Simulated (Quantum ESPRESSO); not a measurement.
# Angle-resolved view of bilayer GeS, part 8 of 10

Wanted: the bands by layer, the work function or ionisation potential, and valence spectra of bilayer GeS.

Quantum ESPRESSO 7.5; DFT, PBEsol, plane waves, ultrasoft GBRV pseudopotentials, scalar-relativistic (the session's first sound run).

So far. Step 2 (The crystal that the slab is cut from: self-consistent …): At this level the gap is 1.05 eV on the k-mesh of the self-consistent run, which can miss the band edges.

**9. Bands by layer (continued)**

A(k,E), top over k along the path and E. Zero: valence-band maximum.

Ten even steps from '_' (0.02 eV⁻¹) to '@' (1.94 eV⁻¹), each cell a mean:
```
..::------========------++**====******%%**--::==##**%%==::..
====**++****++========++**########**##++====----**####@@**==
==++==****%%##++++****++++++##%%**++==--==**%%##++++==++**==
##**##++====++**##%%%%******++++++**====--::..::======::++**
####**==--::..::::::--****++******--..____________--==++==**
%%**====--::::::::::::::--------::__________________--++%%@@
::::::..____........____........______________________..::::
__________________________..________________________________
________....::::::......--==----::..________________________
....::====----::::::==++====**##%%++::..____________........
++**++==--::::::::--==------==--::++++==--::::::--====++++++
**++==------==++++**++======::::..::======++++++==--==++****
++======++********++==++##%%@@%%++==----==--------------==++
####**====--::::::::--++##%%%%@@++--====::..____..::==++**##
++++++++========++**%%%%##++----##++======......--++++++**++
##********########**++::....--==++##--====++==++**++++++####
::--====++========--......::....::++++::--**%%##**++##**==::
____::::::::::--::..::::..________..++**++**********==..____
______..::==++++==::..______________..++++++++++==::________
________::--::..::--..________________..::......____________
______..--________..::::____________________________________
____..::..__________..::::__________________________________
```
Columns: k along the path (Å⁻¹) from 0 to 3.18 (not evenly spaced); rows upwards: E (eV) from -6.8 to 4.51.

A(k,E), middle over k along the path and E. Zero: valence-band maximum.

Ten even steps from '_' (0.01 eV⁻¹) to '@' (1.26 eV⁻¹), each cell a mean:
```
..::----::::------::::::==++====++++==**==::..--****%%==....
--==++--++++++======----========**++**======----++**##@@++--
--==--++++**++====++****====++****==--::==**%%##++----++**--
******++====++++**##**++##@@@@##++**==----::..::==----::++**
####++====::..::::::--++++++++**##--..____________--==--==##
%%**====--::....::::::::--====++::__________________--++##%%
::::--::______....______........______________________..::::
____________________________________________________________
______..::--------::....::--::::::__________________________
__..--++++==========++++==--==++##++::..____________......__
--++++----::::::::==++==--------::****++==------==++++++==--
@@##++------====++++++++==--::....::++++++**##**++==++**%%@@
========++++++++++==--==++**##**====--==========++====--====
****++==--::::......::==++**##**==--====::..__......--==++**
++======----------==**##**++----**++++==--..__..::==++**++++
****++====++++++++++==::....==++**==--++++==--====++++++****
::--========------::....::--::..::++--..==****++++==****==::
____::--::::------::::--::________::++----++********++..____
______..::++####**--..______________::++++**##**++::________
________::++--::--==::________________..::::....____________
______::--..______::--::____________________________________
____..--..__________..::::__________________________________
```
Columns: k along the path (Å⁻¹) from 0 to 3.18 (not evenly spaced); rows upwards: E (eV) from -6.8 to 4.51.

Peaks of A(k,E) at the labelled points: for each region the eleven nearest the zero at most, each over 6 % of that point's highest, and the highest may be left out; weight and spread sum the levels within three half widths or 0.3 eV, so near peaks share levels. Peaks of the spectral function, the first 40 of 106 rows:

```csv
point,weight on,E (eV),A (1/eV),weight near the peak,rms spread of levels (eV)
X,total,-3.64,3.983,4,0.217
X,total,-3.24,4.235,4,0.217
X,total,-2.6,4.302,4,0.22
X,total,-2.18,4.225,4,0.22
X,total,-1.32,4.73,4,0.139
X,total,-1.14,4.657,4,0.139
X,total,1.78,5.692,4,0.095
X,total,2.4,4.463,6,0.401
X,total,2.82,4.193,4,0.22
X,total,3.64,3.595,2,0
X,top,-3.64,1.516,1.525,0.217
X,top,-3.24,1.62,1.525,0.217
X,top,-2.6,1.668,1.611,0.22
X,top,-2.18,1.722,1.611,0.22
X,top,-1.1,1.869,1.424,0.132
X,top,1.78,2.191,1.543,0.095
X,top,2.4,1.63,2.284,0.408
X,top,2.82,1.615,1.491,0.22
X,top,3.64,1.418,0.794,0
X,middle,-3.64,0.951,0.951,0.217
X,middle,-3.24,0.994,0.951,0.217
X,middle,-2.6,0.967,0.778,0.216
X,middle,-2.18,0.78,0.778,0.216
X,middle,-1.36,1.766,1.152,0.089
X,middle,1.74,1.316,0.915,0.095
X,middle,2.4,1.202,1.432,0.379
X,middle,2.82,0.962,1.018,0.218
X,middle,3.64,0.751,0.41,0
Γ,total,-4.28,2.352,3,0.468
Γ,total,-3.34,4.275,4,0.232
Γ,total,-1.92,4.036,4,0.203
Γ,total,-1.56,3.998,4,0.203
Γ,total,-0.52,2.071,2,0.264
Γ,total,0,1.987,2,0.264
Γ,total,1.58,1.885,1,0
Γ,total,2.72,3.82,3,0.138
Γ,total,3.52,3.28,3,0.283
Γ,total,4.1,2.632,4,0.423
Γ,top,-4.28,0.881,1.137,0.468
Γ,top,-3.34,1.722,1.646,0.235
```

States with weight above 0.08 nearest the zero at X of the zone, within the window kept, -7.1 to 4.6 eV (levels that the program groups as degenerate share a row):

```
E (eV)  weight, total  weight, top  weight, middle
 -3.23           2.00         0.77            0.47
 -2.61           2.00         0.77            0.46
 -2.17           2.00         0.84            0.32
 -1.36           2.00         0.49            1.02
 -1.08           2.00         0.93            0.13
  1.67           2.00         0.75            0.50
  1.85           2.00         0.79            0.41
  2.40           2.00         0.71            0.58
  2.83           2.00         0.78            0.44
  3.64           2.00         0.79            0.41
```

States with weight above 0.08 nearest the zero at Γ of the zone, within the window kept, -7.1 to 4.6 eV (levels that the program groups as degenerate share a row):

```csv
E (eV),"weight, total","weight, top","weight, middle"
-1.97,1.00,0.40,0.21
-1.92,1.00,0.41,0.18
-1.57,1.00,0.39,0.21
-1.52,1.00,0.37,0.26
-0.53,1.00,0.34,0.31
0.00,1.00,0.32,0.37
1.57,1.00,0.41,0.18
2.53,1.00,0.35,0.29
2.71,1.00,0.40,0.20
2.87,1.00,0.42,0.16
```

States with weight above 0.08 nearest the zero at Y of the zone, within the window kept, -7.1 to 4.6 eV (levels that the program groups as degenerate share a row):

```
E (eV)  weight, total  weight, top  weight, middle
 -2.13           1.00         0.42            0.16
 -2.13           1.00         0.50            0.01
 -2.10           1.00         0.34            0.32
 -2.00           1.00         0.34            0.32
 -0.78           1.00         0.37            0.27
 -0.51           1.00         0.40            0.20
 -0.41           1.00         0.43            0.13
 -0.03           1.00         0.38            0.25
  1.68           1.00         0.29            0.41
  2.14           1.00         0.44            0.12
```

States with weight above 0.08 nearest the zero at S of the zone, within the window kept, -7.1 to 4.6 eV (levels that the program groups as degenerate share a row):

| E (eV) | weight, total | weight, top | weight, middle |
| --- | --- | --- | --- |
| -5.02 | 2.00 | 0.68 | 0.64 |
| -4.64 | 2.00 | 0.77 | 0.47 |
| -4.01 | 2.00 | 0.81 | 0.39 |
| -3.73 | 2.00 | 0.82 | 0.36 |
| -1.68 | 2.00 | 0.71 | 0.58 |
| -1.21 | 2.00 | 0.69 | 0.61 |
| 3.32 | 2.00 | 0.80 | 0.40 |
| 3.40 | 2.00 | 0.70 | 0.60 |

Wall times in the study that this comes from, which may hold more runs than are used here (Quantum ESPRESSO's pw.x, PBEsol, GeS, 8 atoms, cutoff 544.2 eV), all on 4 MPI ranks of Intel Xeon Platinum 8488C (Sapphire Rapids), shared host:

| run | k-mesh | wall time |
| --- | --- | --- |
| SCF | 8×6×1 | 1.8 min |
| bands at fixed density | – | 1.9 min |

Each time is that of one step. Some steps read the files of earlier runs, which need not all be listed here.

(Continued in part 9 of 10.)

[Logs are printed without paths, hosts, clocks, repeated set-up lines and the standing remarks that a program may print on its own settings, such as how far it seeks lower states.]

[Hosts, paths, dates, database ids (printed as entryN), source tags and the programs' standing remarks are cut or masked in the printed files.]

[Maps of the electrostatic potential energy from the unnamed code leave out the sawtooth potential of an applied field or a dipole correction, so their vacuum need not be flat; work functions include it.]
